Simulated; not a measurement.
**Collinear magnetic orders of GdCuSb2**

Aim: find out whether GdCuSb2 carries moments, and which collinear order costs least.

Calculated with an electronic-structure code; PBE with U = 6 eV on Gd f; plane-wave spin-polarised DFT, collinear, default PAW files, self-consistent single point.

In doubt: couplings from runs with rigid moments are approximate, which bears on exchange couplings and what follows from them.

### 1. Set-up

The structure is tetragonal, space group P4/nmm (No. 129). The conventional cell has a = 4.304 Å, b = 4.304 Å, c = 9.998 Å, α = 90.00°, β = 90.00°, γ = 90.00°. Nearest to Gd lie 8 Sb at 3.20 to 3.28 Å and 4 Cu at 3.32 Å. Nearest to Cu lie 4 Sb at 2.65 Å and 4 Cu at 3.04 Å and 4 Gd at 3.32 Å. Sb has 4 Cu at 2.65 Å and 4 Gd at 3.20 Å nearest. Nearest to Sb lie 4 Sb at 3.04 Å and 4 Gd at 3.28 Å. Farther neighbours are not listed.

### 2. Run 1 (ferro ++)

The first start has every moment pointing the same way.

input.yaml reads:

```yaml
crystal:
  lattice:
    - [4.30352829, 0.0, 0.0]
    - [0.0, 4.30352829, 0.0]
    - [0.0, 0.0, 9.99834634]
  atoms:
    - { symbol: Gd, position: [0.0, 0.5, 0.75267726], spin: 7.0 }
    - { symbol: Gd, position: [0.5, 0.0, 0.24732274], spin: 7.0 }
    - { symbol: Cu, position: [0.0, 0.0, 0.5] }
    - { symbol: Cu, position: [0.5, 0.5, 0.5] }
    - { symbol: Sb, position: [0.0, 0.5, 0.34540895] }
    - { symbol: Sb, position: [0.5, 0.0, 0.65459105] }
    - { symbol: Sb, position: [0.0, 0.0, 0.0] }
    - { symbol: Sb, position: [0.5, 0.5, 0.0] }
magnetization:
  spin_polarized: true
kpoints:
  mp_grid: { grid: [10, 10, 6] }
hamiltonian:
  xc: pbe
  hubbard: { sites: [{ species: Gd, l: f, u_eff: 6.0 }] }
scf:
  occupations: { method: fermi_dirac, width: 0.15 }
checkpoint:
  write: ground.run
  compress: false
  write_wavefunctions: false
  write_every: 100000
```

Launch:

```bash
dft run input.yaml --threads 4 --pin off --max-ram 8192MiB --backend cpu --events-out ev --progress --plain --runs-dir out
```

Numbers of over 12 decimals in the logs are rounded to 6 here.

The program printed:

```text
Gd: projections on atomic orbitals take those of the free atom [Kr 4d10] 4f7 5s2 5p6 5d1 6s2, of charge +0.00 (hamiltonian.pseudopotentials.projection_atoms); the dataset's partial waves leave at most 2.5e-4 of an orbital's norm unspanned inside its sphere
Cu: projections on atomic orbitals take those of the free atom [Ne] 3s2 3p6 3d10 4s1, of charge +0.00 (hamiltonian.pseudopotentials.projection_atoms); the dataset's partial waves leave at most 2.0e-6 of an orbital's norm unspanned inside its sphere
Sb: projections on atomic orbitals take those of the free atom [Kr] 4d10 5s2 5p3, of charge +0.00 (hamiltonian.pseudopotentials.projection_atoms); the dataset's partial waves leave at most 3.6e-6 of an orbital's norm unspanned inside its sphere
band count auto-derived: 91 (N_el = 134.0; filled up to band 67; 89 by the electrons, moments and atoms)
Engine: dft, aarch64-unknown-linux-gnu
Pseudopotentials: kind: paw
Pseudopotential: Gd, paw, valence charge 18, recommended cutoff 420 eV (normal), Gd.paw
Pseudopotential: Cu, paw, valence charge 19, recommended cutoff 420 eV (normal), Cu.paw
Pseudopotential: Sb, paw, valence charge 15, recommended cutoff 420 eV (normal), Sb.paw
Functional definition: PBE
  parameter kappa = 0.804
  parameter beta = 0.066725
  exchange = pbe_x(kappa = kappa, mu = beta*pi^2/3)
  correlation = pbe_c(beta = beta)
Crystal: 8 atoms, lattice volume = 185.173 Å³
Basis set: ecut = 420 eV, 3625 PW (Γ)
Bands: 91, of which v1, the nominal top of the filled ones, is band 67 counted from 1 (66 counted from 0)
Symmetry: 16 space group operations
Space group: P4/nmm (ITA 129), of the structure as read, at distance tolerance 5.7e-5 Å
Magnetic group: BNS 129.411 (UNI 1071), of the structure as read, at distance tolerance 5.7e-5 Å
k-points: 84 of 600
Non-local potential: Gd, projectors of the file, l = 0: 3, l = 1: 2, l = 2: 2, l = 3: 3
Non-local potential: Cu, projectors of the file, l = 0: 3, l = 1: 2, l = 2: 3, l = 3: 1
Non-local potential: Sb, projectors of the file, l = 0: 2, l = 1: 2, l = 2: 2, l = 3: 2
PAW form: soft (Blöchl's): semilocal exchange-correlation on the pseudo side does not see the compensation charge
PAW one-centre angular grid: Gd, 590 points (default); XC on 64 Gauss nodes
PAW one-centre angular grid: Cu, 590 points (default); XC on 64 Gauss nodes
PAW one-centre angular grid: Sb, 590 points (default); XC on 64 Gauss nodes
Initial density: superposition of atomic densities (chi_scale 0.1, normalization cell, long waves kept (reshape's long-wave potential 0.20 eV rms))
Starting moments: Σ|m| = 14 μB on 2 of 8 sites
Initial wavefunctions: pseudopotential atomic-orbital guess
Functional: x = pbe(κ = 0.804, μ = 0.219515), c = pbe(β = 0.066725)
SCF iter   1: F=—  HF=-57880.823409 eV  |F-HF|=—  |Δ(HF+E_count)|=         —  Δρ=3.21e-1 (↑3.21e-1 ↓3.11e-1)  dr2=9.27e2  dr2_m=3.28e-1  M=15.071 μB ∫|m|=15.514 μB  β_m=0.30  ethr=3.10e-3  ⟨swp⟩=6.3  Hψ=56056  notcnv=0
Mixer restart at iter 1: flushing history
preconditioner: auto → Kerker (q_TF=auto, 2.585 Å⁻¹)  [metal: Δε(μ)=0.001 eV  Ē_g=7.250 eV  σ=0.150 eV  W_gap=0.00  n_scr=56 (ndim 8)  ℏωp=21.5 eV  f_vac=0.000  D(μ)=15.29/eV (n_scr^D=192)]
spin=Collinear: Kerker preconditioning applied to the charge; magnetization (m = ρ↑ − ρ↓) channel mixes plain (no charge-response kernel on spin).
SCF iter   2: F=—  HF=-57895.978239 eV  |F-HF|=—  |Δ(HF+E_count)|=    1.52e1  Δρ=1.50e-1 (↑1.50e-1 ↓1.50e-1)  dr2=8.59e1  dr2_m=3.50e-1  M=13.968 μB ∫|m|=14.372 μB  β_m=0.25  ethr=3.10e-3  ⟨swp⟩=4.5  Hψ=44154  notcnv=0  defer=2
SCF iter   3: F=—  HF=-57862.558955 eV  |F-HF|=—  |Δ(HF+E_count)|=    3.34e1  Δρ=8.25e-2 (↑8.16e-2 ↓8.25e-2)  dr2=2.69e1  dr2_m=3.02e-1  M=13.975 μB ∫|m|=14.419 μB  β_m=0.54  ethr=3.10e-3  ⟨swp⟩=3.0  Hψ=39616  notcnv=0  defer=364
SCF iter   4: F=—  HF=-57856.826864 eV  |F-HF|=—  |Δ(HF+E_count)|=    5.73e0  Δρ=1.50e-2 (↑7.26e-3 ↓1.50e-2)  dr2=4.60e-1  dr2_m=1.34e-1  M=14.031 μB ∫|m|=14.557 μB  β_m=0.77  ethr=3.10e-3  ⟨swp⟩=3.1  Hψ=39231  notcnv=0  defer=334
SCF iter   5: F=—  HF=-57858.103825 eV  |F-HF|=—  |Δ(HF+E_count)|=    1.28e0  Δρ=2.38e-2 (↑2.38e-2 ↓2.29e-2)  dr2=2.77e0  dr2_m=5.09e-3  M=14.069 μB ∫|m|=14.606 μB  β_m=0.70  ethr=3.43e-4  ⟨swp⟩=2.8  Hψ=33523  notcnv=0  defer=278  recentre
SCF iter   6: F=—  HF=-57857.602934 eV  |F-HF|=—  |Δ(HF+E_count)|=   5.01e-1  Δρ=7.91e-3 (↑7.91e-3 ↓7.20e-3)  dr2=3.75e-1  dr2_m=4.91e-3  M=14.067 μB ∫|m|=14.608 μB  β_m=0.61  ethr=3.43e-4  ⟨swp⟩=2.5  Hψ=33406  notcnv=0  defer=277
SCF iter   7: F=—  HF=-57857.569040 eV  |F-HF|=—  |Δ(HF+E_count)|=   3.39e-2  Δρ=3.98e-3 (↑3.98e-3 ↓3.87e-3)  dr2=1.15e-1  dr2_m=1.18e-5  M=14.071 μB ∫|m|=14.619 μB  β_m=0.81  ethr=2.80e-4  ⟨swp⟩=1.6  Hψ=17616  notcnv=0  defer=277
SCF iter   8: F=—  HF=-57857.553326 eV  |F-HF|=—  |Δ(HF+E_count)|=   1.57e-2  Δρ=1.79e-3 (↑1.79e-3 ↓1.63e-3)  dr2=1.30e-2  dr2_m=5.12e-5  M=14.073 μB ∫|m|=14.631 μB  β_m=0.90  ethr=8.61e-5  ⟨swp⟩=2.0  Hψ=21301  notcnv=0  defer=268
SCF iter   9: F=—  HF=-57857.552098 eV  |F-HF|=—  |Δ(HF+E_count)|=   1.23e-3  Δρ=7.44e-4 (↑7.44e-4 ↓7.08e-4)  dr2=3.03e-3  dr2_m=7.65e-7  M=14.073 μB ∫|m|=14.632 μB  β_m=0.95  ethr=9.67e-6  ⟨swp⟩=2.1  Hψ=17516  notcnv=0  defer=260
SCF iter  10: F=—  HF=-57857.551684 eV  |F-HF|=—  |Δ(HF+E_count)|=   4.13e-4  Δρ=1.32e-4 (↑1.32e-4 ↓1.32e-4)  dr2=1.36e-4  dr2_m=1.63e-8  M=14.073 μB ∫|m|=14.632 μB  β_m=0.98  ethr=2.26e-6  ⟨swp⟩=2.0  Hψ=17024  notcnv=0  defer=260
SCF iter  11: F=—  HF=-57857.551667 eV  |F-HF|=—  |Δ(HF+E_count)|=   1.73e-5  Δρ=2.21e-5 (↑2.04e-5 ↓2.21e-5)  dr2=7.49e-6  dr2_m=5.74e-9  M=14.073 μB ∫|m|=14.632 μB  β_m=0.94  ethr=1.01e-7  ⟨swp⟩=2.0  Hψ=17854  notcnv=0  defer=260
SCF iter  12: F=—  HF=-57857.551666 eV  |F-HF|=—  |Δ(HF+E_count)|=   8.09e-7  Δρ=1.14e-5 (↑1.14e-5 ↓1.03e-5)  dr2=1.25e-6  dr2_m=1.94e-9  M=14.072 μB ∫|m|=14.632 μB  β_m=0.94  ethr=5.59e-9  ⟨swp⟩=2.1  Hψ=20249  notcnv=0  defer=260
SCF iter  13: F=—  HF=-57857.551666 eV  |F-HF|=—  |Δ(HF+E_count)|=   9.33e-8  Δρ=5.08e-6 (↑5.08e-6 ↓4.72e-6)  dr2=2.05e-7  dr2_m=6.71e-10  M=14.072 μB ∫|m|=14.632 μB  β_m=0.97  ethr=9.33e-10  ⟨swp⟩=1.3  Hψ=15632  notcnv=0  defer=260
SCF iter  14: F=-57857.551666 eV  HF=-57857.551666 eV  |F-HF|=1.14e-8  |Δ(HF+E_count)|=   1.41e-8  Δρ=7.83e-7 (↑7.83e-7 ↓6.09e-7)  dr2=9.76e-9  dr2_m=1.72e-10  M=14.072 μB ∫|m|=14.632 μB  ethr=7.46e-11  ⟨swp⟩=9.5  Hψ=49175  notcnv=0
SCF 1 converged in 14 iterations: F = -57857.551666 eV  dr2 = 9.76e-9
  greatest PAW one-centre occupation: 1.000 electrons in one spin orbital (limit 2), on the Cu atom at site 3 (counted from 0), in its partial waves of l = 0
SCF converged after 14 iterations
Magnetization: 14.0725 μB (74.0362 up, 59.9638 down)
Absolute magnetization: 14.6342 μB (∫|ρ↑−ρ↓|, with the PAW one-centre terms)
Spin contamination: 0.1688 ħ² per cell (⟨S²⟩ above its minimum at these occupations)
Per-site moments (μB) at R_I (Å): [(7.090131, 1.318836), (7.090131, 1.318836), (-0.022783, 1.092863), (-0.022783, 1.092863), (-0.033790, 1.092863), (-0.033790, 1.092863), (-0.036488, 1.255260), (-0.036488, 1.255260)]
Free energy (F): -57857.551666 eV
Harris-Foulkes:  -57857.551666 eV  (|F-HF|=1.14e-8)
Internal energy: -57857.390308 eV  (E = F + TS)
E sigma→0 (E₀):  -57857.470987 eV
Entropy (-TS):   -0.161358 eV (-20.170 meV/atom)
Fermi energy:    13.457380 eV
--- Per-component energies (eV) ---
  E_band       = -1400.600698
  E_kinetic    = 2242.907386
  E_local      = -22094.303227  (includes V_loc(G=0)·N_el)
  E_nonlocal   = 2810.585638
  E_hartree    = 9958.373624
  E_xc         = -1204.078896
  E_vxc        = -1128.547057  (∫ρ·V_xc dr)
  E_hubbard    = 0.173545  (on-site DFT+U / exact-exchange correction)
  E_vhub       = -41.792440  (the Hubbard potential's part of the band-sum identity)
  E_paw        = -34534.371811  (= ΣΔE_a)
  E_vpaw       = -3106.198699  (= ΣTr[D̂ρ^β])
  E_aug_tail   = 0.000538  (compensation charges beyond the density's cutoff)
  E_ewald      = -15036.677104
  E_smearing   = -0.161358  (= −TS)
  E_closure    = -0.000000  (closes the sum)
  Σ components = -57857.551666   (vs F -57857.551666, Δ=0.00e0)
Occupation matrices written to <dir>
```

Wall time 73 s (4 threads of Arm Neoverse V2, shared host); peak memory 2.5 GiB; 4.8 min of CPU time.

Site moment by atom:

```
atom  site moment (μB)
 Gd1              7.09
 Gd2              7.09
 Cu3             -0.02
 Cu4             -0.02
 Sb5             -0.03
 Sb6             -0.03
 Sb7             -0.04
 Sb8             -0.04
```

The run ends ferromagnetic, with moments up to 7.09 μB.

### 3. Run 2 (antiferro +−)

Now an order with opposed moments, at the same cutoff and smearing.

input.yaml: that of step 2 with these lines changed.

```diff
@@ -7,3 +7,3 @@
     - { symbol: Gd, position: [0.0, 0.5, 0.75267726], spin: 7.0 }
-    - { symbol: Gd, position: [0.5, 0.0, 0.24732274], spin: 7.0 }
+    - { symbol: Gd, position: [0.5, 0.0, 0.24732274], spin: -7.0 }
     - { symbol: Cu, position: [0.0, 0.0, 0.5] }
```

The program printed:

```text
[...]
Crystal: 8 atoms, lattice volume = 185.173 Å³
Basis set: ecut = 420 eV, 3625 PW (Γ)
Bands: 91, of which v1, the nominal top of the filled ones, is band 67 counted from 1 (66 counted from 0)
Symmetry: 8 space group operations
[...]
k-points: 84 of 600 (time reversal used)
[...]
Starting moments: Σ|m| = 14 μB on 2 of 8 sites
Starting magnetic order: antiferromagnet; an inversion exchanges its spin sublattices: spin-degenerate at every k-point
[...]
SCF iter   1: F=—  HF=-57880.849432 eV  |F-HF|=—  |Δ(HF+E_count)|=         —  Δρ=3.17e-1 (↑3.17e-1 ↓3.17e-1)  dr2=9.33e2  dr2_m=3.25e-1  M=0.000 μB ∫|m|=15.553 μB  β_m=0.30  ethr=3.10e-3  ⟨swp⟩=6.3  Hψ=57058  notcnv=0
[...]
SCF iter  14: F=-57857.558358 eV  HF=-57857.558358 eV  |F-HF|=8.22e-9  |Δ(HF+E_count)|=   1.02e-8  Δρ=6.84e-7 (↑6.84e-7 ↓4.38e-7)  dr2=6.22e-9  dr2_m=1.85e-10  M=0.000 μB ∫|m|=14.599 μB  ethr=7.46e-11  ⟨swp⟩=10.2  Hψ=49884  notcnv=0
SCF 1 converged in 14 iterations: F = -57857.558358 eV  dr2 = 6.22e-9
[...]
SCF converged after 14 iterations
Magnetization: 0.0000 μB (67.0000 up, 67.0000 down)
Absolute magnetization: 14.6078 μB (∫|ρ↑−ρ↓|, with the PAW one-centre terms)
[...]
Per-site moments (μB) at R_I (Å): [(7.108835, 1.318836), (-7.108834, 1.318836), (-4.8609944512960425e-8, 1.092863), (-4.86099452526659e-8, 1.092863), (0.017191, 1.092863), (-0.017191, 1.092863), (-6.734042629702686e-8, 1.255260), (-6.734042692228452e-8, 1.255260)]
Free energy (F): -57857.558358 eV
[...]
Internal energy: -57857.397583 eV  (E = F + TS)
E sigma→0 (E₀):  -57857.477971 eV
Entropy (-TS):   -0.160775 eV (-20.097 meV/atom)
Fermi energy:    13.459769 eV
[...]
Occupation matrices written to <dir>
```

It took 2.2 min on 4 threads; peak memory 2.5 GiB; 8.8 min of CPU time.

Site moment by atom:

```
atom  site moment (μB)
 Gd1              7.11
 Gd2             -7.11
 Cu3              0.00
 Cu4              0.00
 Sb5              0.02
 Sb6             -0.02
 Sb7              0.00
 Sb8              0.00
```

The run ends antiferromagnetic, with moments up to 7.11 μB, 0.837 meV an atom below the first run in free energy.

### 4. Run 3 (antiferro q=(1/2,1/2,0) +−+−)

Wavevectors q are in fractions of the reciprocal vectors of the first cell as typed.

This order needs a doubled cell of 16 atoms.

input.yaml, the sections that differ from step 3:

```yaml
crystal:
  lattice:
    - [8.60705658, 0.0, 0.0]
    - [4.30352829, 4.30352829, 0.0]
    - [0.0, 0.0, 9.99834634]
  atoms:
    - { symbol: Gd, position: [0.75, 0.5, 0.75267726], spin: 7.0 }
    - { symbol: Gd, position: [0.25, 0.5, 0.75267726], spin: -7.0 }
    - { symbol: Gd, position: [0.25, 0.0, 0.24732274], spin: 7.0 }
    - { symbol: Gd, position: [0.75, 0.0, 0.24732274], spin: -7.0 }
    - { symbol: Cu, position: [0.0, 0.0, 0.5] }
    - { symbol: Cu, position: [0.5, 0.0, 0.5] }
    - { symbol: Cu, position: [0.0, 0.5, 0.5] }
    - { symbol: Cu, position: [0.5, 0.5, 0.5] }
    - { symbol: Sb, position: [0.75, 0.5, 0.34540895] }
    - { symbol: Sb, position: [0.25, 0.5, 0.34540895] }
    - { symbol: Sb, position: [0.25, 0.0, 0.65459105] }
    - { symbol: Sb, position: [0.75, 0.0, 0.65459105] }
    - { symbol: Sb, position: [0.0, 0.0, 0.0] }
    - { symbol: Sb, position: [0.5, 0.0, 0.0] }
    - { symbol: Sb, position: [0.0, 0.5, 0.0] }
    - { symbol: Sb, position: [0.5, 0.5, 0.0] }
kpoints:
  mp_grid: { grid: [5, 10, 6] }
# magnetization, hamiltonian, scf, checkpoint: as in step 3
```

The program printed:

```text
Gd: projections on atomic orbitals take those of the free atom [Kr 4d10] 4f7 5s2 5p6 5d1 6s2, of charge +0.00 (hamiltonian.pseudopotentials.projection_atoms); the dataset's partial waves leave at most 2.5e-4 of an orbital's norm unspanned inside its sphere
Cu: projections on atomic orbitals take those of the free atom [Ne] 3s2 3p6 3d10 4s1, of charge +0.00 (hamiltonian.pseudopotentials.projection_atoms); the dataset's partial waves leave at most 2.0e-6 of an orbital's norm unspanned inside its sphere
[...]
SCF iter   3: F=—  HF=-115719.701702 eV  |F-HF|=—  |Δ(HF+E_count)|=    3.27e1  Δρ=5.18e-2 (↑5.18e-2 ↓5.18e-2)  dr2=2.58e1  dr2_m=4.22e-1  M=-0.000 μB ∫|m|=28.781 μB  β_m=0.48  ethr=3.10e-3  ⟨swp⟩=3.1  Hψ=68193  notcnv=0
SCF iter   4: F=—  HF=-115714.979489 eV  |F-HF|=—  |Δ(HF+E_count)|=    4.72e0  Δρ=1.08e-2 (↑1.08e-2 ↓1.08e-2)  dr2=1.92e0  dr2_m=1.84e-1  M=0.000 μB ∫|m|=29.005 μB  β_m=0.74  ethr=3.10e-3  ⟨swp⟩=3.1  Hψ=63556  notcnv=0
SCF iter   5: F=—  HF=-115715.406139 eV  |F-HF|=—  |Δ(HF+E_count)|=   4.27e-1  Δρ=1.15e-2 (↑1.15e-2 ↓1.15e-2)  dr2=1.69e0  dr2_m=1.18e-2  M=-0.000 μB ∫|m|=29.087 μB  β_m=0.69  ethr=7.16e-4  ⟨swp⟩=2.1  Hψ=44925  notcnv=0  defer=1
```

It took 4.9 min on 4 threads; peak memory 5.9 GiB.

Residual by cycle:

cycle, log10 residual and a bar:
```
        1        2.9 ##############################
        2        2.0 ####################
        3        1.4 #############
        4        0.3 #
        5        0.2
```

The run was cut off at its time limit.

After 5 cycles the residual stands at 1.7.

### 5. Start 4: antiferro q=(0,0,1/2) +−+−

The cell is doubled to 16 atoms to hold this order.

input.yaml, the sections that differ from step 4:

```yaml
crystal:
  lattice:
    - [4.30352829, 0.0, 0.0]
    - [0.0, 4.30352829, 0.0]
    - [0.0, 0.0, 19.99669268]
  atoms:
    - { symbol: Gd, position: [0.0, 0.5, 0.37633863], spin: 7.0 }
    - { symbol: Gd, position: [0.0, 0.5, 0.87633863], spin: -7.0 }
    - { symbol: Gd, position: [0.5, 0.0, 0.12366137], spin: 7.0 }
    - { symbol: Gd, position: [0.5, 0.0, 0.62366137], spin: -7.0 }
    - { symbol: Cu, position: [0.0, 0.0, 0.25] }
    - { symbol: Cu, position: [0.0, 0.0, 0.75] }
    - { symbol: Cu, position: [0.5, 0.5, 0.25] }
    - { symbol: Cu, position: [0.5, 0.5, 0.75] }
    - { symbol: Sb, position: [0.0, 0.5, 0.172704475] }
    - { symbol: Sb, position: [0.0, 0.5, 0.672704475] }
    - { symbol: Sb, position: [0.5, 0.0, 0.327295525] }
    - { symbol: Sb, position: [0.5, 0.0, 0.827295525] }
    - { symbol: Sb, position: [0.0, 0.0, 0.0] }
    - { symbol: Sb, position: [0.0, 0.0, 0.5] }
    - { symbol: Sb, position: [0.5, 0.5, 0.0] }
    - { symbol: Sb, position: [0.5, 0.5, 0.5] }
kpoints:
  mp_grid: { grid: [10, 10, 3] }
# magnetization, hamiltonian, scf, checkpoint: as in step 4
```

The program printed:

```text
Gd: projections on atomic orbitals take those of the free atom [Kr 4d10] 4f7 5s2 5p6 5d1 6s2, of charge +0.00 (hamiltonian.pseudopotentials.projection_atoms); the dataset's partial waves leave at most 2.5e-4 of an orbital's norm unspanned inside its sphere
Cu: projections on atomic orbitals take those of the free atom [Ne] 3s2 3p6 3d10 4s1, of charge +0.00 (hamiltonian.pseudopotentials.projection_atoms); the dataset's partial waves leave at most 2.0e-6 of an orbital's norm unspanned inside its sphere
[...]
SCF iter   9: F=—  HF=-115715.121914 eV  |F-HF|=—  |Δ(HF+E_count)|=   1.33e-3  Δρ=6.29e-4 (↑5.98e-4 ↓6.29e-4)  dr2=5.91e-3  dr2_m=2.84e-5  M=0.000 μB ∫|m|=29.348 μB  β_m=0.70  ethr=7.07e-6  ⟨swp⟩=2.0  Hψ=18342  notcnv=0
SCF iter  10: F=—  HF=-115715.121880 eV  |F-HF|=—  |Δ(HF+E_count)|=   3.39e-5  Δρ=5.94e-4 (↑5.94e-4 ↓5.67e-4)  dr2=4.99e-3  dr2_m=1.34e-5  M=-0.000 μB ∫|m|=29.348 μB  β_m=0.52  ethr=2.21e-6  ⟨swp⟩=2.0  Hψ=26368  notcnv=0
SCF iter  11: F=—  HF=-115715.121303 eV  |F-HF|=—  |Δ(HF+E_count)|=   5.77e-4  Δρ=1.15e-4 (↑1.12e-4 ↓1.15e-4)  dr2=4.17e-4  dr2_m=5.09e-7  M=0.000 μB ∫|m|=29.349 μB  β_m=0.76  ethr=1.86e-6  ⟨swp⟩=2.0  Hψ=18799  notcnv=0
```

It took 4.9 min on 4 threads; peak memory 4.7 GiB.

Residual by cycle:

cycle, log10 residual and a bar from the least value:
```
        1        3.0 ##############################
        2        2.0 ##########################
        3        1.5 #######################
        4        0.2 #################
        5        0.4 ##################
        6       -0.3 ##############
        7       -0.6 #############
        8       -1.7 ########
        9       -2.2 #####
       10       -2.3 #####
       11       -3.4
```

The run was cut off at its time limit.

After 11 cycles the residual stands at 4.2e-4.

### 6. Energies of the orders

Lowest of the starts tried; no proof of the ground state. Ranking, by row:

```
 typed order        final state  order kept  energy over the lowest (meV an atom)  energy (meV a magnetic atom)  largest moment (μB)  net moment (μB a cell)  atoms
antiferro +-  antiferromagnetic         yes                                     0                             0                7.109                       0      8
    ferro ++      ferromagnetic         yes                                 0.837                         3.346                 7.09                   14.07      8
```

### 7. What came out

```yaml
lowest_state_found: antiferromagnetic (typed antiferro +−)
largest_site_moment_in_that_state: 7.11 μB
net_moment_a_cell_in_that_state: 0 μB
next_state: ferromagnetic, 3.35 meV a magnetic atom higher
```

In words: Of the runs that finished, the antiferromagnetic state from the start «antiferro +−» lies lowest, with moments up to 7.11 μB, 3.3 meV a magnetic atom below the next, a ferromagnetic state. The moments on Gd change by no more than 1 % between the orders, so they keep their size. A coupling run on the lowest state with moments reads a negative rotation (-4.0 meV a cell at q = (0.00, 0.36, -0.50) of its cell, a point of a coarse mesh), so another order, collinear or not, may lie lower; for orders in the ranking the self-consistent energies outweigh this reading. Not in the ranking, since the run did not finish: «antiferro q=(1/2,1/2,0) +−+−» and «antiferro q=(0,0,1/2) +−+−».

To bear in mind: Only free energies at a smearing of 0.15 eV are compared; with states at the Fermi level the differences shift at zero width. Only 2 distinct end states were reached, which is no proof of the ground state: further patterns and wavevectors are not in the ranking. The cell is a computed entry of a database, at its computed volume; whether it is the phase that this substance takes at low temperature was not checked, so the results belong to this structure alone. The 4f shell is half filled, so it carries no orbital moment to first order.

[Logs and program files are shortened in this print: banners, set-up blocks, solver, clock and traceback lines can be left out without a mark of their own.]

[Logs are printed without paths, hosts, clocks, repeated set-up lines and the standing remarks that a program may print on its own settings, such as how far it seeks lower states.]

[Hosts, paths, dates, database ids (printed as entryN), source tags and the programs' standing remarks are cut or masked in the printed files.]

[Where a cell is said to come from a database of computed structures, the database is the Materials Project.]
